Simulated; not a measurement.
# Collinear magnetic orders of ErB2

Does ErB2 prefer parallel or opposed moments?

Calculated with an electronic-structure code; PBEsol with U = 6 eV on Er f; plane-wave spin-polarised DFT, collinear, default PAW files, self-consistent single point.

In doubt: a part-filled 4f shell, where there is one, can sit in one of many states, so energies may not be the lowest and differences between runs may mislead.

### 1. Set-up

It takes space group P6/mmm (No. 191, hexagonal). Conventional cell: a = 3.280 Å, b = 3.280 Å, c = 3.790 Å, α = 90.00°, β = 90.00°, γ = 120.00°. Er has 12 B at 2.68 Å nearest. B has 3 B at 1.89 Å and 6 Er at 2.68 Å nearest. Farther neighbours are not listed.

### 2. Order 1, typed as ferro +

The first start has every moment pointing the same way.

Contents of input.yaml:

```yaml
crystal:
  lattice:
    - [3.28, 0.0, 0.0]
    - [-1.64, 2.8405633244, 0.0]
    - [0.0, 0.0, 3.79]
  atoms:
    - { symbol: Er, position: [0.0, 0.0, 0.0], spin: 3.0 }
    - { symbol: B, position: [0.3333333333, 0.6666666667, 0.5] }
    - { symbol: B, position: [0.6666666667, 0.3333333333, 0.5] }
magnetization:
  spin_polarized: true
kpoints:
  mp_grid: { grid: [12, 12, 10] }
hamiltonian:
  xc: pbesol
  hubbard: { sites: [{ species: Er, l: f, u_eff: 6.0 }] }
scf:
  occupations: { method: fermi_dirac, width: 0.15 }
  lower_state_search: "off"
checkpoint:
  write: ground.run
  compress: false
  write_wavefunctions: false
  write_every: 100000
```

On the command line:

```console
> dft run input.yaml --threads 2 --pin off --max-ram 5120MiB --backend cpu --events-out ev --progress --plain --runs-dir out
```

Numbers of over 12 decimals in the logs are rounded to 6 here.

The log of the run:

```text
Er: projections on atomic orbitals take those of the free atom [Kr 4d10] 4f12 5s2 5p6 5d0 6s2, of charge +0.00 (hamiltonian.pseudopotentials.projection_atoms); the dataset's partial waves leave at most 1.3e-4 of an orbital's norm unspanned inside its sphere
B: projections on atomic orbitals take those of the free atom [He] 2s2 2p1, of charge +0.00 (hamiltonian.pseudopotentials.projection_atoms); the dataset's partial waves leave at most 3.0e-9 of an orbital's norm unspanned inside its sphere
Engine: dft, aarch64-unknown-linux-gnu
Pseudopotentials: kind: paw
Pseudopotential: Er, paw, valence charge 22, recommended cutoff 420 eV (normal), Er.paw
Pseudopotential: B, paw, valence charge 3, recommended cutoff 420 eV (normal), B.paw
Functional definition: PBEsol
  exchange = pbesol_x
  correlation = pbesol_c
Crystal: 3 atoms, lattice volume = 35.312 Å³
Basis set: ecut = 420 eV, 709 PW (Γ)
Bands: 20, of which v1, the nominal top of the filled ones, is band 14 counted from 1 (13 counted from 0)
Symmetry: 24 space group operations
Space group: P6/mmm (ITA 191), of the structure as read, at distance tolerance 3.3e-5 Å
Magnetic group: BNS 191.233 (UNI 1463), of the structure as read, at distance tolerance 3.3e-5 Å
k-points: 114 of 1440
Non-local potential: Er, projectors of the file, l = 0: 3, l = 1: 2, l = 2: 2, l = 3: 3
Non-local potential: B, projectors of the file, l = 0: 2, l = 1: 2, l = 2: 1
PAW form: soft (Blöchl's): semilocal exchange-correlation on the pseudo side does not see the compensation charge
PAW frozen core: Er, regenerated for the run's functional, and the local potential with it (the file was generated under x = pbe(κ = 0.804, μ = 0.219515), c = pbe(β = 0.066725))
PAW frozen core: B, regenerated for the run's functional, and the local potential with it (the file was generated under x = pbe(κ = 0.804, μ = 0.219515), c = pbe(β = 0.066725))
PAW one-centre angular grid: Er, 590 points (default); XC on 64 Gauss nodes
PAW one-centre angular grid: B, 110 points (default); XC on 64 Gauss nodes
Initial density: superposition of atomic densities (chi_scale 0.1, normalization cell, long waves kept (reshape's long-wave potential 0.00 eV rms))
Starting moments: Σ|m| = 3 μB on 1 of 3 sites
Initial wavefunctions: pseudopotential atomic-orbital guess
Functional: x = pbesol(κ = 0.804, μ = 0.123457), c = pbesol(β = 0.046)
SCF iter   1: F=—  HF=-12279.553442 eV  |F-HF|=—  |Δ(HF+E_count)|=         —  Δρ=3.85e-1 (↑3.73e-2 ↓3.85e-1)  dr2=4.70e1  dr2_m=1.24e1  M=4.239 μB ∫|m|=4.475 μB  β_m=1.00  ethr=3.10e-3  ⟨swp⟩=5.4  Hψ=19996  notcnv=0
preconditioner: auto → none  [metal: Δε(μ)=0.001 eV  Ē_g=11.438 eV  σ=0.150 eV  W_gap=0.00  n_scr=8 (ndim 8)  ℏωp=31.9 eV  f_vac=0.000  D(μ)=8.07/eV (n_scr^D=156)  sad-step TF]
SCF iter   2: F=—  HF=-12286.175610 eV  |F-HF|=—  |Δ(HF+E_count)|=    6.62e0  Δρ=6.06e-1 (↑9.58e-2 ↓6.06e-1)  dr2=8.29e1  dr2_m=3.80e1  M=0.149 μB ∫|m|=0.300 μB  β_m=0.30  ethr=3.10e-3  ⟨swp⟩=4.0  Hψ=16313  notcnv=1
SCF iter   3: F=—  HF=-12274.779931 eV  |F-HF|=—  |Δ(HF+E_count)|=    1.14e1  Δρ=7.74e-2 (↑3.84e-2 ↓7.74e-2)  dr2=4.63e0  dr2_m=1.43e-1  M=3.097 μB ∫|m|=3.140 μB  β_m=1.00  ethr=3.10e-3  ⟨swp⟩=4.4  Hψ=15300  notcnv=0  defer=16
SCF iter   4: F=—  HF=-12275.102253 eV  |F-HF|=—  |Δ(HF+E_count)|=   3.22e-1  Δρ=1.49e-1 (↑3.66e-2 ↓1.49e-1)  dr2=4.92e0  dr2_m=2.67e0  M=2.037 μB ∫|m|=2.069 μB  β_m=0.30  ethr=3.10e-3  ⟨swp⟩=3.4  Hψ=11788  notcnv=0  defer=1
SCF iter   5: F=—  HF=-12275.815475 eV  |F-HF|=—  |Δ(HF+E_count)|=   7.13e-1  Δρ=2.22e-2 (↑1.65e-2 ↓2.22e-2)  dr2=4.00e-1  dr2_m=1.72e-2  M=2.750 μB ∫|m|=2.808 μB  β_m=1.00  ethr=3.10e-3  ⟨swp⟩=2.9  Hψ=8109  notcnv=0
SCF iter   6: F=—  HF=-12277.429115 eV  |F-HF|=—  |Δ(HF+E_count)|=    1.61e0  Δρ=1.24e-1 (↑1.43e-2 ↓1.24e-1)  dr2=5.16e0  dr2_m=1.25e0  M=2.041 μB ∫|m|=2.080 μB  β_m=0.30  ethr=1.43e-3  ⟨swp⟩=3.1  Hψ=11394  notcnv=0
SCF iter   7: F=—  HF=-12277.916294 eV  |F-HF|=—  |Δ(HF+E_count)|=   4.87e-1  Δρ=4.66e-2 (↑7.73e-3 ↓4.66e-2)  dr2=7.99e-1  dr2_m=1.30e-1  M=2.320 μB ∫|m|=2.348 μB  β_m=1.00  ethr=1.43e-3  ⟨swp⟩=3.3  Hψ=10656  notcnv=0
SCF iter   8: F=—  HF=-12278.376887 eV  |F-HF|=—  |Δ(HF+E_count)|=   4.61e-1  Δρ=2.14e-2 (↑2.14e-2 ↓4.65e-3)  dr2=1.49e-1  dr2_m=3.42e-2  M=2.425 μB ∫|m|=2.443 μB  β_m=1.00  ethr=1.43e-3  ⟨swp⟩=3.0  Hψ=9296  notcnv=0
SCF iter   9: F=—  HF=-12278.577366 eV  |F-HF|=—  |Δ(HF+E_count)|=   2.00e-1  Δρ=1.32e-2 (↑7.60e-3 ↓1.32e-2)  dr2=7.49e-3  dr2_m=3.37e-2  M=2.538 μB ∫|m|=2.555 μB  β_m=1.00  ethr=5.30e-4  ⟨swp⟩=2.6  Hψ=7598  notcnv=0
SCF iter  10: F=—  HF=-12278.717598 eV  |F-HF|=—  |Δ(HF+E_count)|=   1.40e-1  Δρ=3.48e-2 (↑4.95e-3 ↓3.48e-2)  dr2=4.51e-1  dr2_m=7.87e-2  M=2.357 μB ∫|m|=2.371 μB  β_m=0.30  ethr=2.67e-5  ⟨swp⟩=2.9  Hψ=11836  notcnv=0
[...]
spin-set hold released at iteration 16 (site moments' squared step at or under half its running peak, from the soft ceiling on): the magnetisation degrees of freedom join the quasi-Newton model from the next iteration; the mixer history was flushed
[...]
SCF iter  19: F=—  HF=-12278.810401 eV  |F-HF|=—  |Δ(HF+E_count)|=   1.57e-2  Δρ=1.95e-2 (↑5.95e-3 ↓1.95e-2)  dr2=8.03e-2  dr2_m=5.06e-2  M=2.511 μB ∫|m|=2.524 μB  β_m=0.12  ethr=2.05e-5  ⟨swp⟩=2.4  Hψ=8999  notcnv=0  defer=1  recentre
SCF iter  20: F=—  HF=-12278.798336 eV  |F-HF|=—  |Δ(HF+E_count)|=   1.21e-2  Δρ=9.35e-3 (↑9.35e-3 ↓5.88e-3)  dr2=3.62e-3  dr2_m=1.87e-2  M=2.603 μB ∫|m|=2.618 μB  β_m=0.32  ethr=2.05e-5  ⟨swp⟩=2.0  Hψ=7426  notcnv=0  defer=1
SCF iter  21: F=—  HF=-12278.808935 eV  |F-HF|=—  |Δ(HF+E_count)|=   1.06e-2  Δρ=1.39e-2 (↑1.38e-3 ↓1.39e-2)  dr2=6.11e-2  dr2_m=1.46e-2  M=2.621 μB ∫|m|=2.634 μB  β_m=0.62  ethr=1.29e-5  ⟨swp⟩=3.1  Hψ=9778  notcnv=0  defer=1  recentre
SCF iter  22: F=—  HF=-12278.807257 eV  |F-HF|=—  |Δ(HF+E_count)|=   1.68e-3  Δρ=9.22e-3 (↑8.69e-4 ↓9.22e-3)  dr2=2.57e-2  dr2_m=6.67e-3  M=2.605 μB ∫|m|=2.619 μB  β_m=0.76  ethr=1.29e-5  ⟨swp⟩=2.1  Hψ=9501  notcnv=0  defer=5
SCF iter  23: F=—  HF=-12278.806568 eV  |F-HF|=—  |Δ(HF+E_count)|=   6.89e-4  Δρ=4.91e-3 (↑4.54e-4 ↓4.91e-3)  dr2=7.53e-3  dr2_m=1.86e-3  M=2.595 μB ∫|m|=2.609 μB  β_m=0.88  ethr=1.29e-5  ⟨swp⟩=2.5  Hψ=7535  notcnv=0  defer=6
SCF iter  24: F=—  HF=-12278.806261 eV  |F-HF|=—  |Δ(HF+E_count)|=   3.07e-4  Δρ=1.54e-3 (↑1.38e-4 ↓1.54e-3)  dr2=7.27e-4  dr2_m=1.89e-4  M=2.586 μB ∫|m|=2.599 μB  β_m=0.93  ethr=1.29e-5  ⟨swp⟩=2.2  Hψ=7535  notcnv=0  defer=6
SCF iter  25: F=—  HF=-12278.806228 eV  |F-HF|=—  |Δ(HF+E_count)|=   3.26e-5  Δρ=3.14e-5 (↑1.01e-5 ↓3.14e-5)  dr2=3.50e-7  dr2_m=4.38e-8  M=2.581 μB ∫|m|=2.594 μB  β_m=0.83  ethr=2.60e-6  ⟨swp⟩=2.2  Hψ=7511  notcnv=0  defer=7
SCF iter  26: F=—  HF=-12278.806228 eV  |F-HF|=—  |Δ(HF+E_count)|=   2.09e-8  Δρ=5.90e-6 (↑5.90e-6 ↓4.62e-6)  dr2=3.15e-8  dr2_m=5.44e-10  M=2.581 μB ∫|m|=2.594 μB  β_m=0.89  ethr=3.57e-10  ⟨swp⟩=2.4  Hψ=18086  notcnv=0
SCF iter  27: F=—  HF=-12278.806229 eV  |F-HF|=—  |Δ(HF+E_count)|=   6.26e-8  Δρ=4.92e-5 (↑5.83e-6 ↓4.92e-5)  dr2=7.63e-7  dr2_m=1.75e-7  M=2.581 μB ∫|m|=2.594 μB  β_m=0.62  ethr=1.12e-10  ⟨swp⟩=2.6  Hψ=8219  notcnv=0  defer=5  recentre
SCF iter  28: F=-12278.806228 eV  HF=-12278.806228 eV  |F-HF|=7.16e-8  |Δ(HF+E_count)|=   6.39e-8  Δρ=1.40e-5 (↑1.49e-6 ↓1.40e-5)  dr2=7.34e-8  dr2_m=1.53e-8  M=2.581 μB ∫|m|=2.594 μB  ethr=1.12e-10  ⟨swp⟩=2.2  Hψ=15780  notcnv=0
SCF 1 converged in 28 iterations: F = -12278.806228 eV  dr2 = 7.34e-8
  greatest PAW one-centre occupation: 0.994 electrons in one spin orbital (limit 2), on the Er atom at site 0 (counted from 0), in its partial waves of l = 0
SCF converged after 28 iterations
Magnetization: 2.5812 μB (15.2906 up, 12.7094 down)
Absolute magnetization: 2.5902 μB (∫|ρ↑−ρ↓|, with the PAW one-centre terms)
Spin contamination: 0.0743 ħ² per cell (⟨S²⟩ above its minimum at these occupations)
Per-site moments (μB) at R_I (Å): [(2.521976, 1.105097), (0.00380452, 0.781155), (0.00380452, 0.781155)]
Free energy (F): -12278.806228 eV
Harris-Foulkes:  -12278.806228 eV  (|F-HF|=7.16e-8)
Internal energy: -12278.601160 eV  (E = F + TS)
E sigma→0 (E₀):  -12278.703694 eV
Entropy (-TS):   -0.205069 eV (-68.356 meV/atom)
Fermi energy:    14.320804 eV
--- Per-component energies (eV) ---
  E_band       = 108.914735
  E_kinetic    = 480.862315
  E_local      = -4348.478420  (includes V_loc(G=0)·N_el)
  E_nonlocal   = 693.232693
  E_hartree    = 1880.780430
  E_xc         = -260.767598
  E_vxc        = -307.729315  (∫ρ·V_xc dr)
  E_hubbard    = 1.274155  (on-site DFT+U / exact-exchange correction)
  E_vhub       = -31.836553  (the Hubbard potential's part of the band-sum identity)
  E_paw        = -7165.463912  (= ΣΔE_a)
  E_vpaw       = -138.720037  (= ΣTr[D̂ρ^β])
  E_aug_tail   = -0.000006  (compensation charges beyond the density's cutoff)
  E_ewald      = -3561.038947
  E_core_change = 0.998130  (= ΣΔE_core)
  E_smearing   = -0.205069  (= −TS)
  E_closure    = 0.000000  (closes the sum)
  Σ components = -12278.806228   (vs F -12278.806228, Δ=0.00e0)
Occupation matrices written to <dir>
```

It took 12 s on 2 threads of Arm Neoverse V2, shared host; peak memory 0.42 GiB; 22 s of CPU time.

In the SCF lines HF is the Harris–Foulkes energy and dr2 the Hartree energy of the density residual, in eV; the loop may stop once dr2 is under the threshold and the program's other checks hold. Hψ counts applications of the Hamiltonian.

Site moment by atom:

```
atom  site moment (μB)
 Er1              2.52
  B2              0.00
  B3              0.00
```

The run ends ferromagnetic, with moments up to 2.52 μB.

### 3. Order 2, typed as antiferro q=(0,1/2,0) +−

Wavevectors q are in fractions of the reciprocal vectors of the first cell as typed.

Now an order with opposed moments, at the same cutoff and smearing.

This order needs a doubled cell of 6 atoms.

input.yaml, the sections that differ from step 2:

```yaml
crystal:
  lattice:
    - [3.28, 0.0, 0.0]
    - [-3.28, 5.6811266488, 0.0]
    - [0.0, 0.0, 3.79]
  atoms:
    - { symbol: Er, position: [0.0, 0.0, 0.0], spin: 3.0 }
    - { symbol: Er, position: [0.0, 0.5, 0.0], spin: -3.0 }
    - { symbol: B, position: [0.3333333333, 0.3333333334, 0.5] }
    - { symbol: B, position: [0.3333333333, 0.8333333333, 0.5] }
    - { symbol: B, position: [0.6666666667, 0.1666666666, 0.5] }
    - { symbol: B, position: [0.6666666667, 0.6666666666, 0.5] }
kpoints:
  mp_grid: { grid: [12, 6, 10] }
# magnetization, hamiltonian, scf, checkpoint: as in step 2
```

The log of the run:

```text
[...]
band count auto-derived: 39, from the close of a first SCF at 38 (N_el = 56.0; filled up to band 28; 38 by the electrons, moments and atoms)
[...]
Crystal: 6 atoms, lattice volume = 70.623 Å³
Basis set: ecut = 420 eV, 1393 PW (Γ)
Bands: 38, of which v1, the nominal top of the filled ones, is band 28 counted from 1 (27 counted from 0)
Symmetry: 8 space group operations
[...]
k-points: 150 of 720
[...]
Starting moments: Σ|m| = 6 μB on 2 of 6 sites
Starting magnetic order: antiferromagnet; a translation exchanges its spin sublattices: spin-degenerate at every k-point
[...]
the translation (0, 0.5, 0) carries every atom to within crystal.symmetry.tolerance of an atom of its element with the starting moment reversed, but both spin channels are solved: the dense FFT box has an odd point count along it
SCF iter   1: F=—  HF=-24559.151925 eV  |F-HF|=—  |Δ(HF+E_count)|=         —  Δρ=2.79e-1 (↑2.79e-1 ↓2.79e-1)  dr2=9.70e1  dr2_m=2.61e1  M=0.000 μB ∫|m|=9.006 μB  β_m=1.00  ethr=3.10e-3  ⟨swp⟩=6.7  Hψ=46853  notcnv=0
[...]
spin=Collinear: Kerker preconditioning applied to the charge; magnetization (m = ρ↑ − ρ↓) channel mixes plain (no charge-response kernel on spin).
SCF iter   2: F=—  HF=-24573.054630 eV  |F-HF|=—  |Δ(HF+E_count)|=    1.39e1  Δρ=4.39e-1 (↑4.39e-1 ↓4.39e-1)  dr2=1.67e2  dr2_m=7.85e1  M=0.000 μB ∫|m|=0.560 μB  β_m=0.30  ethr=3.10e-3  ⟨swp⟩=4.8  Hψ=41485  notcnv=1  defer=2
[...]
SCF iter  65: F=-24559.504410 eV  HF=-24559.504410 eV  |F-HF|=8.01e-9  |Δ(HF+E_count)|=   2.49e-7  Δρ=2.65e-6 (↑2.25e-6 ↓2.65e-6)  dr2=1.75e-8  dr2_m=7.76e-10  M=0.000 μB ∫|m|=6.148 μB  ethr=1.55e-10  ⟨swp⟩=3.4  Hψ=48602  notcnv=0
SCF 1, on 38 bands, converged in 65 iterations: F = -24559.504410 eV; the run's SCF on all bands comes behind
[...]
The result of the SCF on 38 bands, without forces or a stress, told ahead of the SCF on all bands, whose result is the run's:
SCF converged after 65 iterations
Magnetization: 0.0000 μB (28.0000 up, 28.0000 down)
Absolute magnetization: 6.1396 μB (∫|ρ↑−ρ↓|, with the PAW one-centre terms)
[...]
Per-site moments (μB) at R_I (Å): [(3.009295, 1.105097), (-3.009276, 1.105097), (0.0022813, 0.781155), (-0.0022852, 0.781155), (-0.0022852, 0.781155), (0.0022813, 0.781155)]
Free energy (F): -24559.504410 eV
[...]
Internal energy: -24559.358422 eV  (E = F + TS)
E sigma→0 (E₀):  -24559.431416 eV
Entropy (-TS):   -0.145988 eV (-24.331 meV/atom)
Fermi energy:    14.686316 eV
[...]
--- Band table (eV; the first three rows and the last of 300) ---
  k-point 0 ↑: bands = [... 24 lower, 13.5381, 13.8163, 13.9011, 13.9167, 14.0957, 16.1153, 16.2219, 16.8304, ... 6 higher]
  k-point 1 ↑: bands = [... 24 lower, 13.1317, 13.9226, 14.0026, 14.0639, 14.7980, 16.1089, 16.2224, 16.8399, ... 6 higher]
  k-point 2 ↑: bands = [... 24 lower, 13.1723, 13.7504, 14.1990, 14.2492, 15.7809, 16.1673, 16.2245, 16.8868, ... 6 higher]
  k-point 149 ↓: bands = [... 24 lower, 11.6239, 12.9333, 12.9727, 13.8799, 13.9407, 16.3994, 16.4255, 16.7124, ... 6 higher]
Bands: 39, of which v1, the nominal top of the filled ones, is band 28 counted from 1 (27 counted from 0)
[...]
Starting moments: Σ|m| = 6 μB on 2 of 6 sites; this step starts from the density that it was given
[...]
iter 1 solved again at ethr=2.69e-8 eV; its pass at ethr=3.10e-3 eV (dr2=1.51e-5 eV) is discarded
[...]
SCF iter   2: F=-24559.504410 eV  HF=-24559.504410 eV  |F-HF|=3.03e-9  |Δ(HF+E_count)|=   6.24e-7  Δρ=1.90e-6 (↑1.69e-6 ↓1.90e-6)  dr2=1.02e-8  dr2_m=5.09e-10  M=0.000 μB ∫|m|=6.148 μB  ethr=3.53e-11  ⟨swp⟩=9.2  Hψ=59458  notcnv=0
SCF 2 converged in 2 iterations: F = -24559.504410 eV  dr2 = 1.02e-8
SCF converged after 67 iterations (65 of them on 38 bands)
Magnetization: 0.0000 μB (28.0000 up, 28.0000 down)
Absolute magnetization: 6.1396 μB (∫|ρ↑−ρ↓|, with the PAW one-centre terms)
[...]
Per-site moments (μB) at R_I (Å): [(3.009293, 1.105097), (-3.009277, 1.105097), (0.00228161, 0.781155), (-0.0022848, 0.781155), (-0.0022848, 0.781155), (0.00228161, 0.781155)]
Free energy (F): -24559.504410 eV
[...]
Internal energy: -24559.358422 eV  (E = F + TS)
E sigma→0 (E₀):  -24559.431416 eV
Entropy (-TS):   -0.145988 eV (-24.331 meV/atom)
Fermi energy:    14.686312 eV
[...]
--- Band table (eV; the first three rows and the last of 300) ---
  k-point 0 ↑: bands = [... 24 lower, 13.5381, 13.8163, 13.9011, 13.9167, 14.0957, 16.1153, 16.2219, 16.8304, ... 7 higher]
  k-point 1 ↑: bands = [... 24 lower, 13.1317, 13.9226, 14.0026, 14.0639, 14.7980, 16.1088, 16.2224, 16.8399, ... 7 higher]
  k-point 2 ↑: bands = [... 24 lower, 13.1723, 13.7504, 14.1990, 14.2492, 15.7809, 16.1673, 16.2245, 16.8868, ... 7 higher]
  k-point 149 ↓: bands = [... 24 lower, 11.6239, 12.9333, 12.9727, 13.8799, 13.9407, 16.3994, 16.4254, 16.7123, ... 7 higher]
Occupation matrices written to <dir>
```

Wall time 2.5 min (2 threads); peak memory 0.95 GiB; 4.9 min of CPU time.

Site moment by atom:

| atom | site moment (μB) |
| --- | --- |
| Er1 | 3.01 |
| Er2 | -3.01 |
| B3 | 0.00 |
| B4 | 0.00 |
| B5 | 0.00 |
| B6 | 0.00 |

The run ends antiferromagnetic, with moments up to 3.01 μB, 315 meV an atom below the first run in free energy.

(Part 1 of 2 ends here.)

[Logs and program files are shortened in this print: banners, set-up blocks, solver, clock and traceback lines can be left out without a mark of their own.]

[Logs are printed without paths, hosts, clocks, repeated set-up lines and the standing remarks that a program may print on its own settings, such as how far it seeks lower states.]

[Hosts, paths, dates, database ids (printed as entryN), source tags and the programs' standing remarks are cut or masked in the printed files.]

[Where a cell is said to come from a database of computed structures, the database is the Materials Project.]
